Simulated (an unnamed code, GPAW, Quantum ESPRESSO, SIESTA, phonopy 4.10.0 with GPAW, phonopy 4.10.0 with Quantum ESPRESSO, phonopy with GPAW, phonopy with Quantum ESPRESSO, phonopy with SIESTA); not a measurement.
# Pb (Lead): bases and programs for finite displacements

Aim: the phonons of Pb (Lead) from the forces of several programs and bases.

Program: Quantum ESPRESSO 7.5. Level of theory: DFT LDA, plane waves, GBRV ultrasoft pseudopotentials (first level). Results are calculated unless marked as measured.

This is a report of a sequence of runs, with most program output left out.

## Step 1: Starting point

It takes space group Fm-3m (No. 225, cubic). The conventional cell has a = 4.950 Å, b = 4.950 Å, c = 4.950 Å, α = 90.00°, β = 90.00°, γ = 90.00°. Nearest to Pb lie 12 Pb at 3.50 Å.

Coordinates:

```cif
data_structure
_symmetry_space_group_name_H-M 'P 1'
_symmetry_Int_Tables_number 1
_cell_length_a 3.5002
_cell_length_b 3.5002
_cell_length_c 3.5002
_cell_angle_alpha 60.000
_cell_angle_beta 60.000
_cell_angle_gamma 60.000
_cell_volume 30.32
loop_
_atom_site_label
_atom_site_type_symbol
_atom_site_fract_x
_atom_site_fract_y
_atom_site_fract_z
_atom_site_occupancy
Pb1 Pb 0.00000 0.00000 0.00000 1
```

## Step 2: A probe with smearing

A cheap run with smearing and empty bands tells whether the crystal has a gap, which sets the smearing width and the k meshes later on.

This step: DFT LDA, scalar-relativistic, plane waves, PAW; PAW set soft_1 (unnamed code).

input.yaml reads:

```yaml
crystal:
  lattice:
    - [0.0, 2.47502, 2.47502]
    - [2.47502, 0.0, 2.47502]
    - [2.47502, 2.47502, 0.0]
  atoms:
    - { symbol: Pb, position: [0.0, 0.0, 0.0] }
kpoints:
  mp_grid: { grid: [6, 6, 6] }
hamiltonian:
  xc: lda
  pseudopotentials: { kind: paw, paw: { folder: soft_1 }, xc_functional: pbe }
scf:
  occupations: { method: gaussian, width: 0.1 }
output:
  forces: true
  stress: true
  eigenvalues: true
```

The run is started by

```sh
> dft run input.yaml --threads 4 --pin off --max-ram 9216MiB --backend cpu --events-out ev --progress --plain --runs-dir out
```

Elapsed: 0.88 s, on 4 threads of Arm Neoverse V1, shared host; peak memory 0.24 GiB.

Numbers from this step:

- pressure: -1.172 GPa
- volume per atom: 30.32 Å³
- gap on the k-mesh: 0 eV

No gap opens on this mesh, so smearing is kept; the start stands at -1.2 GPa.

## Step 3: Relaxing the cell, Quantum ESPRESSO LDA

A level has its own equilibrium cell, which is sought here; levels that aren't relaxed below take the first one's cell. Plane waves with GBRV ultrasoft potentials: the basis doesn't move with the atoms and converges with the cutoff.

This step: DFT LDA, plane waves, GBRV ultrasoft pseudopotentials (Quantum ESPRESSO 7.5).

relax.py reads:

```python
import os
import numpy as np
from ase.io import read, write
from ase.calculators.espresso import Espresso, EspressoProfile
from ase.constraints import FixSymmetry
from ase.optimize import BFGS
from ase.filters import FrechetCellFilter

def calculator(label):
    return Espresso(profile=EspressoProfile(command='mpirun -n 4 pw.x -nk 4', pseudo_dir=os.path.abspath('pseudo')), directory=label,
                    pseudopotentials={'Pb': 'Pb.upf'}, kpts=(14, 14, 14),
                    input_data=dict(ecutwfc=54.0, ecutrho=324.0, occupations='smearing', smearing='fd', degauss=0.00735, conv_thr=1e-10,
                                    mixing_beta=0.7, electron_maxstep=200, tprnfor=True, tstress=True))

atoms = read('POSCAR')
atoms.set_constraint(FixSymmetry(atoms, symprec=1e-3))
atoms.calc = calculator('relax')
opt = BFGS(FrechetCellFilter(atoms), trajectory='relax.traj')
if not opt.run(fmax=0.002, steps=80):
    raise RuntimeError('relaxation not converged')
print('cell', atoms.cell.cellpar().round(4), 'volume per atom', round(atoms.get_volume() / len(atoms), 4))
```

POSCAR reads:

```
Pb
 1.0000000000000000
     0.0000000000000000    2.4750200000000002    2.4750200000000002
     2.4750200000000002    0.0000000000000000    2.4750200000000002
     2.4750200000000002    2.4750200000000002    0.0000000000000000
 Pb 
   1
Direct
  0.0000000000000000  0.0000000000000000 -0.0000000000000000
```

The run is started by

```sh
> python relax.py
```

Step by step:

```csv
step,energy less that of the first step (eV),volume (Å³)
1,0.0000,30.32
2,-0.0056,29.81
3,-0.0090,28.94
4,-0.0090,29.00
```

```csv
"conventional cell, symmetrised",before,after,change
a (Å),4.950,4.877,-1.5 %
b (Å),4.950,4.877,-1.5 %
c (Å),4.950,4.877,-1.5 %
volume (Å³/atom),30.32,29.00,-4.4 %
```

Final coordinates:

```
Pb
1.0
     0.00000    2.43836    2.43836
     2.43836    0.00000    2.43836
     2.43836    2.43836    0.00000
Pb
1
Direct
  0.00000 0.00000 0.00000
```

Worked out from the results:

| Quantity | Value |
| --- | --- |
| volume per atom | 29.00 Å³ |

The cutoff is raised for this step, since the stress converges more slowly than the forces and a low one would shrink the cell.

## Step 4: Displaced cells, Quantum ESPRESSO LDA (own cell)

Moving one atom of a 2×2×2 supercell by 0.02 Å and reading all forces gives a row of force constants; symmetry keeps the number of cells small.

forces.py reads:

```python
import os
import numpy as np
from ase.io import read, write
from ase.calculators.espresso import Espresso, EspressoProfile
from glob import glob

def calculator(label):
    return Espresso(profile=EspressoProfile(command='mpirun -n 4 pw.x -nk 4', pseudo_dir=os.path.abspath('pseudo')), directory=label,
                    pseudopotentials={'Pb': 'Pb.upf'}, kpts=(6, 6, 6),
                    input_data=dict(ecutwfc=40.0, ecutrho=240.0, occupations='smearing', smearing='fd', degauss=0.00735, conv_thr=1e-10,
                                    mixing_beta=0.7, electron_maxstep=200, tprnfor=True, tstress=False))

forces = []
for name in sorted(glob('POSCAR-*')):
    atoms = read(name, format='vasp')
    atoms.calc = calculator(name.replace('POSCAR', 'disp'))
    forces.append(atoms.get_forces())
    print(name, 'energy', round(atoms.get_potential_energy(), 6), 'eV  largest force', round(float(abs(forces[-1]).max()), 5), 'eV/A', flush=True)
np.save('forces.npy', np.array(forces))
```

POSCAR reads:

```
Pb
 1.0000000000000000
     0.0000000000000000    2.4383643000000004    2.4383642999999999
     2.4383642999999995    0.0000000000000000    2.4383642999999995
     2.4383642999999995    2.4383642999999999    0.0000000000000000
 Pb 
   1
Direct
  0.0000000000000000  0.0000000000000000 -0.0000000000000000
```

displace.py reads:

```python
import phonopy
from phonopy.interface.calculator import read_crystal_structure, write_supercells_with_displacements

cell, info = read_crystal_structure('POSCAR', interface_mode='vasp')
ph = phonopy.Phonopy(cell, supercell_matrix=[2, 2, 2], primitive_matrix='P')
ph.generate_displacements(distance=0.02)
write_supercells_with_displacements('vasp', ph.supercell, ph.supercells_with_displacements)
ph.save('phonopy_disp.yaml')
print(len(ph.supercells_with_displacements), 'displaced supercells of', len(ph.supercell), 'atoms')
```

The run is started by

```sh
> python displace.py
> python forces.py
```

The largest force component is 0.023 eV/Å. The forces are taken at 40 Ry, well under the cutoff of the relaxation, so they carry a larger basis error.

## Step 5: From forces to phonons, Quantum ESPRESSO LDA (own cell)

Forces over shifts give the constants, symmetry fills in the rest, and the drift of the forces is removed so that the acoustic modes vanish at Γ. Only wavevectors that fit the supercell are exact.

phonons.py reads:

```python
import numpy as np
import phonopy

ph = phonopy.load('phonopy_disp.yaml', produce_fc=False, is_nac=False)
f = np.load('forces.npy')
ph.forces = f - f.mean(axis=1, keepdims=True)
ph.produce_force_constants()
ph.symmetrize_force_constants()
ph.run_mesh([2, 2, 2], is_gamma_center=True)
for q, w, x in zip(ph.mesh.qpoints, ph.mesh.weights, ph.mesh.frequencies):
    print('q', np.round(q, 4), 'weight', w, 'THz', np.round(x, 3))
ph.run_mesh([15, 15, 15], is_gamma_center=True)
ph.run_thermal_properties(temperatures=[100, 300], cutoff_frequency=0.05)
for t, F, S, C in zip(*ph.thermal_properties.thermal_properties):
    print(f'T {t:.0f} K  F {F:.3f} kJ/mol  S {S:.3f} J/K/mol  Cv {C:.3f} J/K/mol')
```

The run is started by

```sh
> python phonons.py
```

Worked out from the results:

* share of modes beyond 3i cm⁻¹ on the dense interpolated mesh: 0
* mean frequency: 43.9 cm⁻¹
* Debye temperature (second moment): 86 K
* logarithmic mean frequency: 41.4 cm⁻¹
* lowest frequency on the path: 0 cm⁻¹
* lowest mode on the q mesh (acoustic ones at the zone centre apart): 33.66 cm⁻¹
* zero-point energy per atom: 8.16 meV
* heat capacity at 300 K: 24.84 J/(mol atoms K)
* vibrational entropy at 300 K: 65.35 J/(mol atoms K)

Frequencies (cm⁻¹) at each irreducible wavevector; negative means imaginary. Frequencies by wavevector:

```csv
q (fractions),star,mode 1,mode 2,mode 3
0 0 0,1,0,0,0
-0.5 0 0,4,33.66,33.66,73.01
-0.5 -0.5 0,3,34.11,34.11,67.68
```

Phonopy, no LO-TO term. The phonon branches at the labelled points (cm⁻¹):

```csv
point,branch 1,branch 2,branch 3
Γ,0,0,0
halfway,29,29,51
X,34,34,68
halfway,34,40,66
U,34,50,62
jump to K,34,50,62
halfway,24,37,55
Γ,0,0,0
halfway,24,24,52
L,34,34,73
halfway,34,46,66
W,38,56,56
halfway,36,42,65
X,34,34,68
```

Harmonic thermodynamic functions per atom, summed by phonopy over a mesh off the zone centre; melting is ignored. Thermodynamic functions:

```csv
T (K),F_vib (meV/atom),S (J/mol-atom/K),C_V (J/mol-atom/K)
0,8.16,0,0
50,3.18,22.34,21.68
100,-12.95,38.35,24.05
200,-62.45,55.3,24.72
300,-125.3,65.35,24.84
400,-196.9,72.5,24.89
500,-275.1,78.06,24.91
600,-358.4,82.6,24.92
700,-446.1,86.44,24.93
800,-537.4,89.77,24.93
900,-632,92.71,24.93
1000,-729.5,95.34,24.93
```

The lowest mode on the 2×2×2 mesh, acoustic ones at Γ apart, lies at 34 cm⁻¹.

## Step 6: Relaxing the cell, GPAW LDA

A level has its own equilibrium cell, which is sought here; levels that aren't relaxed below take the first one's cell. Plane waves don't move with the atoms and converge with the cutoff; the PAW setups add fixed atomic parts.

This step: DFT LDA, scalar-relativistic, plane waves, GPAW PAW setups (GPAW 26.7.0).

relax.py reads:

```python
import os
import numpy as np
from ase.io import read, write
from gpaw import GPAW, PW, FermiDirac
from ase.constraints import FixSymmetry
from ase.optimize import BFGS
from ase.filters import FrechetCellFilter

def calculator(label):
    return GPAW(mode=PW(650), xc='LDA', kpts={'size': (14, 14, 14), 'gamma': True}, occupations=FermiDirac(0.1),
                convergence={'forces': 1e-4, 'density': 1e-7}, maxiter=200, txt=label + '.txt')

atoms = read('POSCAR')
atoms.set_constraint(FixSymmetry(atoms, symprec=1e-3))
atoms.calc = calculator('relax')
opt = BFGS(FrechetCellFilter(atoms), trajectory='relax.traj')
if not opt.run(fmax=0.002, steps=80):
    raise RuntimeError('relaxation not converged')
print('cell', atoms.cell.cellpar().round(4), 'volume per atom', round(atoms.get_volume() / len(atoms), 4))
```

POSCAR is that of step 4.

The run is started by

```sh
> mpirun -n 4 gpaw python relax.py
```

Little changed from the start: no atom moved by 0.005 Å and no cell edge by 0.1 %.

Numbers from this step:

| Item | Value |
| --- | --- |
| volume per atom | 28.94 Å³ |

Its volume is 0.2 % below that of the first level. The cutoff is raised for this step, since the stress converges more slowly than the forces and a low one would shrink the cell.

## Step 7: Displaced cells, GPAW LDA (own cell)

forces.py reads:

```python
import os
import numpy as np
from ase.io import read, write
from gpaw import GPAW, PW, FermiDirac
from glob import glob
from ase.parallel import parprint, world

def calculator(label):
    return GPAW(mode=PW(600), xc='LDA', kpts={'size': (6, 6, 6), 'gamma': True}, occupations=FermiDirac(0.1),
                convergence={'forces': 1e-4, 'density': 1e-7}, maxiter=200, txt=label + '.txt')

forces = []
for name in sorted(glob('POSCAR-*')):
    atoms = read(name, format='vasp')
    atoms.calc = calculator(name.replace('POSCAR', 'disp'))
    forces.append(atoms.get_forces())
    parprint(name, 'energy', round(atoms.get_potential_energy(), 6), 'eV  largest force', round(float(abs(forces[-1]).max()), 5), 'eV/A', flush=True)
if world.rank == 0:
    np.save('forces.npy', np.array(forces))
```

POSCAR reads:

```
Pb
 1.0000000000000000
     0.0000000000000000    2.4367437999999995    2.4367437999999990
     2.4367437999999990    0.0000000000000000    2.4367437999999990
     2.4367437999999990    2.4367437999999990    0.0000000000000000
 Pb 
   1
Direct
  0.0000000000000000  0.0000000000000000 -0.0000000000000000
```

displace.py is that of step 4.

The run is started by

```sh
> python displace.py
> mpirun -n 4 gpaw python forces.py
```

Worked out from the results:

```yaml
net_force_left_over_by_displaced_cell: 0 eV/Å
```

The largest force component is 0.022 eV/Å.

## Step 8: From forces to phonons, GPAW LDA (own cell)

phonons.py is that of step 5.

The run is started by

```sh
> python phonons.py
```

Worked out from the results:

```yaml
mean_frequency: 43.3 cm⁻¹
debye_temperature_second_moment: 85 K
logarithmic_mean_frequency: 40.7 cm⁻¹
lowest_mode_on_the_q_mesh_acoustic_ones_at_the_zone_centre_apart: 32.4 cm⁻¹
zero_point_energy_per_atom: 8.05 meV
vibrational_entropy_at_300_k: 65.76 J/(mol atoms K)
```

Frequencies (cm⁻¹) at each irreducible wavevector; negative means imaginary. Frequencies by wavevector:

```csv
q (fractions),star,mode 1,mode 2,mode 3
0 0 0,1,0,0,0
-0.5 0 0,4,33.1,33.1,72.85
-0.5 -0.5 0,3,32.4,32.4,67.78
```

Phonopy, no LO-TO term. The phonon branches at the labelled points (cm⁻¹):

```csv
point,branch 1,branch 2,branch 3
Γ,0,0,0
halfway,28,28,51
X,32,32,68
halfway,32,38,66
U,32,50,62
jump to K,32,50,62
halfway,24,37,54
Γ,0,0,0
halfway,23,23,52
L,33,33,73
halfway,33,46,66
W,36,56,56
halfway,34,41,65
X,32,32,68
```

Harmonic thermodynamic functions per atom, summed by phonopy over a mesh off the zone centre; melting is ignored. Thermodynamic functions:

```csv
T (K),F_vib (meV/atom),S (J/mol-atom/K),C_V (J/mol-atom/K)
0,8.05,0,0
50,2.95,22.71,21.74
100,-13.38,38.75,24.07
200,-63.3,55.7,24.72
300,-126.6,65.76,24.84
400,-198.6,72.91,24.89
500,-277.2,78.47,24.91
600,-360.9,83.01,24.92
700,-449,86.85,24.93
800,-540.8,90.18,24.93
900,-635.8,93.11,24.93
1000,-733.7,95.74,24.93
```

The highest mode goes from 73.0 cm⁻¹ in the first level to 72.8 cm⁻¹, in a cell 0.2 % smaller.

## Step 9: The two compared: Quantum ESPRESSO LDA GBRV ultrasoft 40 (own cell) and GPAW LDA 600 (own cell)

Modes are matched by rank at each shared wavevector, so modes of unlike symmetry can be paired where their order differs.

Worked out from the results:

```yaml
root_mean_square_difference: 1.04 cm⁻¹
largest_difference: 1.71 cm⁻¹
root_mean_square_difference_on_the_path: 0.9 cm⁻¹
largest_difference_on_the_path: 1.7 cm⁻¹
```

Mode numbers are those of the first run; the acoustic modes at Γ are left out. Frequencies side by side, by row:

```csv
q (reciprocal lattice),mode,Quantum ESPRESSO LDA GBRV ultrasoft 40 (own cell) (cm⁻¹),GPAW LDA 600 (own cell) (cm⁻¹)
-0.5 0 0,1,33.66,33.1
-0.5 0 0,2,33.66,33.1
-0.5 0 0,3,73.01,72.85
-0.5 -0.5 0,1,34.11,32.4
-0.5 -0.5 0,2,34.11,32.4
-0.5 -0.5 0,3,67.68,67.78
```

Lines: Quantum ESPRESSO LDA GBRV ultrasoft 40 (own cell). Phonon branches along the path, in cm⁻¹:

```csv
point,branch 1,branch 2,branch 3
Γ,0,0,0
halfway,29,29,51
X,34,34,68
halfway,34,40,66
U,34,50,62
K,34,50,62
halfway,24,37,55
Γ,0,0,0
halfway,24,24,52
L,34,34,73
halfway,34,46,66
W,38,56,56
halfway,36,42,65
X,34,34,68
```

The same for GPAW LDA 600 (own cell):

```csv
point,branch 1,branch 2,branch 3
Γ,0,0,0
X,32,32,68
U,32,50,62
K,32,50,62
Γ,0,0,0
L,33,33,73
W,36,56,56
X,32,32,68
```

Differences on the mesh leave out the acoustic modes at Γ and count each listed wavevector once.

The largest difference on the solved modes is 1.71 cm⁻¹, 2.3 % of the first level's highest frequency.

## Step 10: Relaxing the cell, SIESTA LDA DZP

A level has its own equilibrium cell, which is sought here; levels that aren't relaxed below take the first one's cell. Strictly confined atomic orbitals (DZP) keep the basis small; forces then carry an error of the basis and a ripple from the real-space grid.

This step: DFT LDA, numerical atomic orbitals (DZP), PseudoDojo norm-conserving pseudopotentials converted to PSML (SIESTA 5.4.2).

relax.py reads:

```python
import os
import numpy as np
from ase.io import read, write
from ase.units import Rydberg
from ase.calculators.siesta import Siesta
from ase.calculators.siesta.parameters import Species
from ase.constraints import FixSymmetry
from ase.optimize import BFGS
from ase.filters import FrechetCellFilter

def calculator(label):
    return Siesta(label='siesta', directory=label, command='mpirun -n 4 siesta < PREFIX.fdf > PREFIX.out', xc='PW92', basis_set='DZP',
                  energy_shift=0.005 * Rydberg, mesh_cutoff=800 * Rydberg, spin='non-polarized', pseudo_path=os.path.abspath('pseudo'), symlink_pseudos=True,
                  species=[Species(symbol=e, basis_set='DZP', pseudopotential=e + '.psml') for e in ['Pb']],
                  fdf_arguments={'kgrid.MonkhorstPack': ['14 0 0 0.0', '0 14 0 0.0', '0 0 14 0.0'], 'SCF.DM.Tolerance': 1e-6, 'MaxSCFIterations': 200, 'SCF.MustConverge': True,
                                 'ElectronicTemperature': '0.1 eV', 'SCF.Mixer.Weight': 0.2, 'SCF.Mixer.History': 8, 'Diag.ParallelOverK': True,
                                 'Grid.CellSampling': ['0.5 0.5 0.0', '0.5 0.0 0.5', '0.0 0.5 0.5']})

atoms = read('POSCAR')
atoms.set_constraint(FixSymmetry(atoms, symprec=1e-3))
atoms.calc = calculator('relax')
opt = BFGS(FrechetCellFilter(atoms), trajectory='relax.traj')
if not opt.run(fmax=0.002, steps=80):
    raise RuntimeError('relaxation not converged')
print('cell', atoms.cell.cellpar().round(4), 'volume per atom', round(atoms.get_volume() / len(atoms), 4))
```

POSCAR reads:

```
Pb
 1.0000000000000000
     0.0000000000000000    2.4383643000000004    2.4383642999999999
     2.4383642999999995    0.0000000000000000    2.4383642999999995
     2.4383642999999995    2.4383642999999999    0.0000000000000000
 Pb 
   1
Direct
  0.0000000000000000  0.0000000000000000 -0.0000000000000000
```

The run is started by

```sh
> python relax.py
```

Relaxation path:

```csv
step,energy less that of the first step (eV),volume (Å³)
1,0.0000,29.00
2,-0.0004,29.14
3,-0.0006,29.33
```

```csv
"conventional cell, symmetrised",before,after,change
a (Å),4.877,4.895,+0.4 %
b (Å),4.877,4.895,+0.4 %
c (Å),4.877,4.895,+0.4 %
volume (Å³/atom),29.00,29.33,+1.2 %
```

The relaxed structure:

```
Pb
1.0
     0.00000    2.44768    2.44768
     2.44768    0.00000    2.44768
     2.44768    2.44768    0.00000
Pb
1
Direct
  0.00000 0.00000 0.00000
```

Numbers from this step:

```yaml
volume_per_atom: 29.33 Å³
```

Its volume is 1.2 % above that of the first level.

(Continued in part 2 of 2.)

[Host names and launcher messages were left out of these logs when they were recorded.]

[Logs are printed without paths, hosts, clocks, repeated set-up lines and the standing remarks that a program may print on its own settings, such as how far it seeks lower states.]

[Hosts, paths, dates, database ids (printed as entryN), source tags and the programs' standing remarks are cut or masked in the printed files.]
